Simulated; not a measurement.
# Bands by layer and vacuum level of the (001) face of hcp Os (8-atom slab)

Wanted: the bands by layer, the work function or ionisation potential, and valence spectra of the (001) face of hcp Os (8-atom slab). Spin–orbit coupling is left out of the bands unless a step names it.

Calculated with an electronic-structure code; DFT, PBEsol, plane-wave PAW, default files, scalar-relativistic.

## Step 1: Set-up

The cell holds 8 atoms: 8 Os. Its edges and angles: a = 2.734 Å, b = 2.734 Å, c = 31.119 Å, α = 90.0°, β = 90.0°, γ = 120.0°. It derives from Os. How the cell was made: stoichiometric; both faces alike. Regions: L1, 1 atom (1 Os); L2, 1 atom (1 Os); L3, 1 atom (1 Os); mid, 2 atoms (2 Os); rest, 3 atoms (3 Os). Vacuum lies along c.

## Step 2: Relaxation

The cut or typed positions aren't at rest, and spectra shift with geometry, so the relaxation comes first. 2 atoms are held to stand for the bulk.

Input file input.yaml:

```yaml
crystal:
  lattice:
    - [2.7341, 0.0, 0.0]
    - [-1.36705, 2.3678000565, 0.0]
    - [0.0, 0.0, 31.11895]
  atoms:
    - { symbol: Os, position: [0.666666667, 0.333333333, 0.742921917] }
    - { symbol: Os, position: [0.333333333, 0.666666667, 0.673515655] }
    - { symbol: Os, position: [0.666666667, 0.333333333, 0.604109393] }
    - { symbol: Os, position: [0.333333333, 0.666666667, 0.534703131] }
    - { symbol: Os, position: [0.666666667, 0.333333333, 0.465296869] }
    - { symbol: Os, position: [0.333333333, 0.666666667, 0.395890607] }
    - { symbol: Os, position: [0.666666667, 0.333333333, 0.326484345] }
    - { symbol: Os, position: [0.333333333, 0.666666667, 0.257078083] }
kpoints:
  mp_grid: { grid: [12, 12, 1] }
scf:
  occupations: { method: fermi_dirac, width: 0.05 }
  n_extra_bands: 8
hamiltonian:
  xc: pbesol
  pseudopotentials: { kind: paw }
output:
  forces: true
  write_potential: true
  volumetric_format: []
relax:
  f_tol: 0.03
  max_steps: 45
  constraints: [{ sites: [3, 4] }]
```

Run with:

```sh
dft run input.yaml --threads 4 --pin off --max-ram 12288MiB --backend cpu --events-out ev --progress --plain --runs-dir out
```

Numbers of over 12 decimals in the logs are rounded to 6 here.

Output:

```text
scf.n_extra_bands = 8 over 64 filled bands (N_el = 128.0): the run solves 72 bands
Engine: dft, aarch64-unknown-linux-gnu
Pseudopotentials: kind: paw
Pseudopotential: Os, paw, valence charge 16, recommended cutoff 420 eV (normal), Os.paw
Functional definition: PBEsol
  exchange = pbesol_x
  correlation = pbesol_c
Crystal: 8 atoms, lattice volume = 201.458 Å³
Basis set: ecut = 420 eV, 3951 PW (Γ), exchange–correlation on 40×40×432 points (8 copies of the dense FFT grid, shifted against one another)
Bands: 72, of which v1, the nominal top of the filled ones, is band 64 counted from 1 (63 counted from 0)
Symmetry: 12 space group operations
Space group: P-3m1 (ITA 164), of the structure as read, at distance tolerance 5.9e-5 Å
k-points: 19 of 144
Non-local potential: Os, projectors of the file, l = 0: 3, l = 1: 2, l = 2: 2, l = 3: 1
PAW form: soft (Blöchl's): semilocal exchange-correlation on the pseudo side does not see the compensation charge
PAW frozen core: Os, regenerated for the run's functional, and the local potential with it (the file was generated under x = pbe(κ = 0.804, μ = 0.219515), c = pbe(β = 0.066725))
PAW one-centre angular grid: Os, 590 points (default); XC on 64 Gauss nodes
Initial density: superposition of atomic densities (neutral atoms: chi_scale 0, normalization atom), corrected by the library's trained network
Initial wavefunctions: pseudopotential atomic-orbital guess
Functional: x = pbesol(κ = 0.804, μ = 0.123457), c = pbesol(β = 0.046)
SCF iter   1: F=—  HF=-90005.659610 eV  |F-HF|=—  |Δ(HF+E_count)|=         —  Δρ=8.70e-3  dr2=1.19e0  ethr=1.77e-3  ⟨swp⟩=8.1  Hψ=6592  notcnv=0
preconditioner: auto → LDOS  [metal: Δε(μ)=0.006 eV  Ē_g=5.226 eV  σ=0.050 eV  W_gap=0.03  n_scr=24 (ndim 8)  ℏωp=20.9 eV  f_vac=0.402  D(μ)=7.41/eV (n_scr^D=24)  β→1.0]
SCF iter   2: F=—  HF=-90005.647251 eV  |F-HF|=—  |Δ(HF+E_count)|=   1.24e-2  Δρ=3.52e-3  dr2=8.06e-2  ethr=9.31e-4  ⟨swp⟩=2.0  Hψ=1775  notcnv=0  defer=19
SCF iter   3: F=—  HF=-90005.643801 eV  |F-HF|=—  |Δ(HF+E_count)|=   3.45e-3  Δρ=1.80e-3  dr2=1.90e-2  ethr=6.30e-5  ⟨swp⟩=2.6  Hψ=2539  notcnv=0  defer=19
SCF iter   4: F=—  HF=-90005.640777 eV  |F-HF|=—  |Δ(HF+E_count)|=   3.02e-3  Δρ=4.63e-4  dr2=1.32e-3  ethr=1.48e-5  ⟨swp⟩=2.5  Hψ=2408  notcnv=0  defer=19
SCF iter   5: F=—  HF=-90005.640537 eV  |F-HF|=—  |Δ(HF+E_count)|=   2.40e-4  Δρ=1.00e-4  dr2=4.64e-5  ethr=1.03e-6  ⟨swp⟩=2.5  Hψ=2264  notcnv=0  defer=19
SCF iter   6: F=-90005.640538 eV  HF=-90005.640540 eV  |F-HF|=2.03e-6  |Δ(HF+E_count)|=   2.99e-6  Δρ=3.06e-5  dr2=4.75e-6  ethr=1.76e-8  ⟨swp⟩=13.9  Hψ=14601  notcnv=0
SCF 1 converged in 6 iterations: F = -90005.640538 eV  dr2 = 4.75e-6
  Residual-converged pass: ⟨swp⟩=1.1  Hψ=1445  notcnv=0  max |occ|·‖R‖ = 7.0e-9 eV (tolerance 1.0e-8 eV)  dr2=4.75e-6  dr2_onsite=3.06e-8  max |Δocc| = 1.9e-10
  greatest PAW one-centre occupation: 1.000 electrons in one spin orbital (limit 2), on the Os atom at site 4 (counted from 0), in its partial waves of l = 0
relax step   1: F+E_penalty+E_count = -90005.64053821 eV  Δ(F+E_penalty+E_count) = +0.000e0 eV  max|allowed force component| = 1.085e0 eV/Å  Δτ_max = 0.0000 Å  (6 SCF iters, dr2 threshold 2.25e-5 eV, accepted)
Initial density: handed on by an earlier stage of this run
Initial wavefunctions: those handed on with the density
iter 1 solved again at ethr=1.49e-3 eV; its pass at ethr=3.10e-3 eV (dr2=1.90e0 eV) is discarded
SCF iter   1: F=—  HF=-90005.624714 eV  |F-HF|=—  |Δ(HF+E_count)|=         —  Δρ=1.24e-2  dr2=1.84e0  ethr=1.49e-3  ⟨swp⟩=1.7  Hψ=5379  notcnv=0  defer=6
preconditioner: auto → LDOS  [metal: Δε(μ)=0.044 eV  Ē_g=5.416 eV  σ=0.050 eV  W_gap=0.21  n_scr=24 (ndim 8)  ℏωp=20.9 eV  f_vac=0.414  D(μ)=6.91/eV (n_scr^D=24)  β→1.0]
SCF iter   2: F=—  HF=-90005.607709 eV  |F-HF|=—  |Δ(HF+E_count)|=   1.70e-2  Δρ=7.44e-3  dr2=3.78e-1  ethr=1.44e-3  ⟨swp⟩=2.6  Hψ=2158  notcnv=0  defer=6
SCF iter   3: F=—  HF=-90005.533751 eV  |F-HF|=—  |Δ(HF+E_count)|=   7.40e-2  Δρ=1.89e-3  dr2=5.19e-2  ethr=2.96e-4  ⟨swp⟩=3.0  Hψ=2749  notcnv=0  defer=14
SCF iter   4: F=—  HF=-90005.530808 eV  |F-HF|=—  |Δ(HF+E_count)|=   2.94e-3  Δρ=7.23e-4  dr2=4.93e-3  ethr=4.06e-5  ⟨swp⟩=2.2  Hψ=2248  notcnv=0  defer=17
SCF iter   5: F=—  HF=-90005.530545 eV  |F-HF|=—  |Δ(HF+E_count)|=   2.63e-4  Δρ=2.59e-4  dr2=3.87e-4  ethr=3.85e-6  ⟨swp⟩=2.2  Hψ=2098  notcnv=0  defer=17
SCF iter   6: F=-90005.530507 eV  HF=-90005.530517 eV  |F-HF|=1.06e-5  |Δ(HF+E_count)|=   2.77e-5  Δρ=9.99e-5  dr2=3.62e-5  ethr=5.75e-8  ⟨swp⟩=12.6  Hψ=15323  notcnv=0
SCF 2 converged in 6 iterations: F = -90005.530507 eV  dr2 = 3.62e-5
  greatest PAW one-centre occupation: 1.000 electrons in one spin orbital (limit 2), on the Os atom at site 6 (counted from 0), in its partial waves of l = 0
relax step   2: F+E_penalty+E_count = -90005.53050680 eV  Δ(F+E_penalty+E_count) = +1.100e-1 eV  max|allowed force component| = 1.994e0 eV/Å  Δτ_max = 0.1944 Å  (6 SCF iters, dr2 threshold 7.36e-5 eV, rejected (line search))
iter 1 solved again at ethr=4.98e-4 eV; its pass at ethr=3.10e-3 eV (dr2=6.37e-1 eV) is discarded
SCF iter   1: F=—  HF=-90005.767469 eV  |F-HF|=—  |Δ(HF+E_count)|=         —  Δρ=7.16e-3  dr2=6.83e-1  ethr=4.98e-4  ⟨swp⟩=2.0  Hψ=4740  notcnv=0  defer=16
preconditioner: auto → LDOS  [metal: Δε(μ)=0.008 eV  Ē_g=5.279 eV  σ=0.050 eV  W_gap=0.04  n_scr=24 (ndim 8)  ℏωp=20.9 eV  f_vac=0.408  D(μ)=6.19/eV (n_scr^D=22)  β→1.0]
SCF iter   2: F=—  HF=-90005.751707 eV  |F-HF|=—  |Δ(HF+E_count)|=   1.58e-2  Δρ=3.45e-3  dr2=6.74e-2  ethr=4.98e-4  ⟨swp⟩=2.4  Hψ=2072  notcnv=0  defer=16
SCF iter   3: F=—  HF=-90005.741063 eV  |F-HF|=—  |Δ(HF+E_count)|=   1.06e-2  Δρ=1.61e-3  dr2=2.06e-2  ethr=5.26e-5  ⟨swp⟩=3.1  Hψ=3097  notcnv=0  defer=17
SCF iter   4: F=—  HF=-90005.737795 eV  |F-HF|=—  |Δ(HF+E_count)|=   3.27e-3  Δρ=7.50e-4  dr2=4.40e-3  ethr=1.61e-5  ⟨swp⟩=2.0  Hψ=1920  notcnv=0  defer=17
SCF iter   5: F=—  HF=-90005.737198 eV  |F-HF|=—  |Δ(HF+E_count)|=   5.97e-4  Δρ=1.72e-4  dr2=2.76e-4  ethr=3.44e-6  ⟨swp⟩=2.0  Hψ=2011  notcnv=0  defer=17
SCF iter   6: F=—  HF=-90005.737175 eV  |F-HF|=—  |Δ(HF+E_count)|=   2.23e-5  Δρ=5.75e-5  dr2=1.02e-5  ethr=2.16e-7  ⟨swp⟩=2.5  Hψ=2604  notcnv=0  defer=17
SCF iter   7: F=—  HF=-90005.737600 eV  |F-HF|=—  |Δ(HF+E_count)|=   4.25e-4  Δρ=2.26e-5  dr2=2.39e-6  ethr=7.93e-9  ⟨swp⟩=2.9  Hψ=2492  notcnv=0  defer=20
SCF iter   8: F=-90005.737600 eV  HF=-90005.737600 eV  |F-HF|=2.09e-8  |Δ(HF+E_count)|=   1.54e-7  Δρ=6.42e-6  dr2=8.49e-8  ethr=7.81e-11  ⟨swp⟩=10.8  Hψ=12798  notcnv=0
SCF 3 converged in 8 iterations: F = -90005.737600 eV  dr2 = 8.49e-8
relax step   3: F+E_penalty+E_count = -90005.73760044 eV  Δ(F+E_penalty+E_count) = -9.706e-2 eV  max|allowed force component| = 2.469e-1 eV/Å  Δτ_max = 0.0944 Å  (8 SCF iters, accepted)
SCF iter   1: F=—  HF=-90005.741930 eV  |F-HF|=—  |Δ(HF+E_count)|=         —  Δρ=1.01e-3  dr2=1.30e-2  ethr=1.17e-4  ⟨swp⟩=2.3  Hψ=2259  notcnv=0  defer=18
preconditioner: auto → LDOS  [metal: Δε(μ)=0.008 eV  Ē_g=5.268 eV  σ=0.050 eV  W_gap=0.04  n_scr=24 (ndim 8)  ℏωp=20.9 eV  f_vac=0.407  D(μ)=6.49/eV (n_scr^D=22)  β→1.0]
SCF iter   2: F=—  HF=-90005.741655 eV  |F-HF|=—  |Δ(HF+E_count)|=   2.75e-4  Δρ=6.44e-4  dr2=2.56e-3  ethr=1.01e-5  ⟨swp⟩=2.0  Hψ=2235  notcnv=0  defer=18
SCF iter   3: F=—  HF=-90005.741566 eV  |F-HF|=—  |Δ(HF+E_count)|=   8.90e-5  Δρ=1.27e-4  dr2=3.23e-4  ethr=2.00e-6  ⟨swp⟩=3.1  Hψ=2725  notcnv=0  defer=18
SCF iter   4: F=—  HF=-90005.741564 eV  |F-HF|=—  |Δ(HF+E_count)|=   1.79e-6  Δρ=6.03e-5  dr2=3.66e-5  ethr=2.52e-7  ⟨swp⟩=2.4  Hψ=2100  notcnv=0  defer=18
SCF iter   5: F=—  HF=-90005.741563 eV  |F-HF|=—  |Δ(HF+E_count)|=   4.55e-7  Δρ=2.44e-5  dr2=3.90e-6  ethr=2.86e-8  ⟨swp⟩=2.2  Hψ=2024  notcnv=0  defer=18
SCF iter   6: F=-90005.741564 eV  HF=-90005.741564 eV  |F-HF|=7.29e-8  |Δ(HF+E_count)|=   1.42e-7  Δρ=9.15e-6  dr2=2.91e-7  ethr=2.98e-9  ⟨swp⟩=12.8  Hψ=12678  notcnv=0
SCF 4 converged in 6 iterations: F = -90005.741564 eV  dr2 = 2.91e-7
relax step   4: F+E_penalty+E_count = -90005.74156354 eV  Δ(F+E_penalty+E_count) = -3.963e-3 eV  max|allowed force component| = 2.649e-2 eV/Å  Δτ_max = 0.0147 Å  (6 SCF iters, dr2 threshold 3.81e-6 eV, accepted)
iter 1 solved again at ethr=2.28e-10 eV; its pass at ethr=3.10e-3 eV (dr2=2.92e-7 eV) is discarded
SCF iter   1: F=—  HF=-90005.741526 eV  |F-HF|=—  |Δ(HF+E_count)|=         —  Δρ=9.19e-6  dr2=2.90e-7  ethr=2.28e-10  ⟨swp⟩=1.2  Hψ=3436  notcnv=0  defer=18
preconditioner: auto → LDOS  [metal: Δε(μ)=0.019 eV  Ē_g=5.270 eV  σ=0.050 eV  W_gap=0.09  n_scr=24 (ndim 8)  ℏωp=20.9 eV  f_vac=0.407  D(μ)=6.50/eV (n_scr^D=22)  β→1.0]
SCF iter   2: F=—  HF=-90005.741564 eV  |F-HF|=—  |Δ(HF+E_count)|=   3.80e-5  Δρ=8.15e-6  dr2=4.97e-7  ethr=2.27e-10  ⟨swp⟩=2.4  Hψ=2466  notcnv=0  defer=18
SCF iter   3: F=-90005.741564 eV  HF=-90005.741564 eV  |F-HF|=2.24e-8  |Δ(HF+E_count)|=   6.01e-8  Δρ=2.55e-6  dr2=3.75e-8  ethr=7.81e-11  ⟨swp⟩=10.1  Hψ=11916  notcnv=0
SCF 5 converged in 3 iterations: F = -90005.741564 eV  dr2 = 3.75e-8
relax step   5: F+E_penalty+E_count = -90005.74156367 eV  Δ(F+E_penalty+E_count) = -1.327e-7 eV  max|allowed force component| = 2.660e-2 eV/Å  Δτ_max = 0.0000 Å  (3 SCF iters, accepted)
NSCF: frozen V_eff on 19 k-points
the band table was solved once a step of the walk had ended and its energy, with any forces and stress, was formed, with the checks that follow a solve (6464 applications of the Hamiltonian). They found nothing against the state; the energy, forces and stress were not computed again (output.eigenvalues in the input reference)
WARN: The output density's exchange-correlation potential varies sharply where the density is thin. Do not read a vacuum level from v_tot or v_xc, or from such a field of the output density. On a cell that repeats whose density bears no net charge and no dipole along the vacuum's axis use v_es (v_loc + v_h of the components); under efield.dipole_correction with no amplitude use v_es + v_field, which holds any externa [...]
SCF converged after 3 iterations
Free energy (F): -90005.741564 eV
Harris-Foulkes:  -90005.741564 eV  (|F-HF|=2.24e-8)
Internal energy: -90005.687350 eV  (E = F + TS)
E sigma→0 (E₀):  -90005.714457 eV
Entropy (-TS):   -0.054213 eV (-6.777 meV/atom)
Fermi energy:    11.991095 eV
--- Per-component energies (eV) ---
  E_band       = -2305.066585
  E_kinetic    = 4492.797426
  E_local      = -247232.127301  (includes V_loc(G=0)·N_el)
  E_nonlocal   = 10.790268
  E_hartree    = 122192.874027
  E_xc         = -2118.855672
  E_vxc        = -2266.087783  (∫ρ·V_xc dr)
  E_paw        = -71039.216224  (= ΣΔE_a)
  E_vpaw       = -1696.213666  (= ΣTr[D̂ρ^β])
  E_aug_tail   = -0.000645  (compensation charges beyond the density's cutoff)
  E_ewald      = 103686.067307
  E_core_change = 1.983464  (= ΣΔE_core)
  E_smearing   = -0.054213  (= −TS)
  E_closure    = -0.000000  (closes the sum)
  Σ components = -90005.741564   (vs F -90005.741564, Δ=0.00e0)
--- Forces (eV/Å), atoms counted from 1 ---
  atom   1  Os     0.00000000     0.00000000    -0.01458681
  atom   2  Os     0.00000000    -0.00000000    -0.01141910
  atom   3  Os    -0.00000000     0.00000000     0.02660131
  atom   4  Os     0.00000000    -0.00000000    -0.21460422
  atom   5  Os    -0.00000000     0.00000000     0.21460422
  atom   6  Os     0.00000000    -0.00000000    -0.02660131
  atom   7  Os    -0.00000000     0.00000000     0.01141910
  atom   8  Os    -0.00000000    -0.00000000     0.01458681
  max |Σ_I F_I| component: 7.86e-17 eV/Å
--- Band table (eV; the first three rows and the last of 19) ---
  k-point 0: bands = [... 60 lower, 9.7087, 9.7087, 10.6728, 10.6728, 10.7100, 11.1962, 11.1962, 11.8857, ... 4 higher]
  k-point 1: bands = [... 60 lower, 9.8351, 9.9176, 10.3236, 10.5644, 10.6126, 10.9888, 11.1183, 11.3968, ... 4 higher]
  k-point 2: bands = [... 60 lower, 9.9688, 10.1861, 10.2694, 10.5047, 10.5599, 10.7504, 11.0885, 11.1773, ... 4 higher]
  k-point 18: bands = [... 60 lower, 10.9657, 11.8595, 12.8891, 13.0106, 13.0106, 13.5100, 13.5100, 13.5947, ... 4 higher]
--- Relaxed structure (5 steps of the walk, 4 accepted, 0 SCFs on fresh bases) ---
  F+E_penalty+E_count = -90005.74156367 eV   max|allowed force component| = 2.660e-2 eV/Å
  atoms:
    - { symbol: Os, position: [0.666667, 0.333333, 0.740363] }
    - { symbol: Os, position: [0.333333, 0.666667, 0.673725] }
    - { symbol: Os, position: [0.666667, 0.333333, 0.604357] }
    - { symbol: Os, position: [0.333333, 0.666667, 0.534703] }
    - { symbol: Os, position: [0.666667, 0.333333, 0.465297] }
    - { symbol: Os, position: [0.333333, 0.666667, 0.395643] }
    - { symbol: Os, position: [0.666667, 0.333333, 0.326275] }
    - { symbol: Os, position: [0.333333, 0.666667, 0.259637] }
```

Elapsed: 19 s, on 4 threads of Arm Neoverse V1, shared host; peak memory 0.73 GiB; 75 s of CPU time.

Relaxation path:

| step | energy less that of the first step (eV) | largest force component (eV/Å) |
| --- | --- | --- |
| 1 | 0.0000 | 1.0855 |
| 2 | 0.1100 | 1.9937 |
| 3 | -0.0971 | 0.2469 |
| 4 | -0.1010 | 0.0265 |
| 5 | -0.1010 | 0.0266 |

Relaxation step 2 was tried and not accepted.

The run keeps the 12 symmetry operations that it works with, so distortions that break them were not tested.

The atoms that moved most (Å):

| atom | dx | dy | dz | length |
| --- | --- | --- | --- | --- |
| Os8 | 0.000 | 0.000 | 0.080 | 0.080 |
| Os1 | 0.000 | 0.000 | -0.080 | 0.080 |
| Os3 | 0.000 | 0.000 | 0.008 | 0.008 |
| Os6 | 0.000 | 0.000 | -0.008 | 0.008 |
| Os2 | 0.000 | 0.000 | 0.007 | 0.007 |
| Os7 | 0.000 | 0.000 | -0.007 | 0.007 |

Numbers from this step:

| Item | Value |
| --- | --- |
| free energy | -90005.7416 eV |
| energy at zero smearing | -90005.7145 eV |
| smearing term TS | 0.05421 eV |
| Fermi energy | 11.99 eV |
| symmetry operations | 12 |
| work function, upper face | 5.419 eV |
| work function, lower face | 5.419 eV |

The relaxation ends 13 meV an atom lower, with a largest force component of 0.027 eV/Å on the free atoms.

(Part 1 of 3 ends here.)

[Logs are printed without paths, hosts, clocks, repeated set-up lines and the standing remarks that a program may print on its own settings, such as how far it seeks lower states.]

[Hosts, paths, dates, database ids (printed as entryN), source tags and the programs' standing remarks are cut or masked in the printed files.]

[Maps of the electrostatic potential energy from the program leave out the sawtooth potential of an applied field or a dipole correction, so their vacuum need not be flat; work functions include it.]
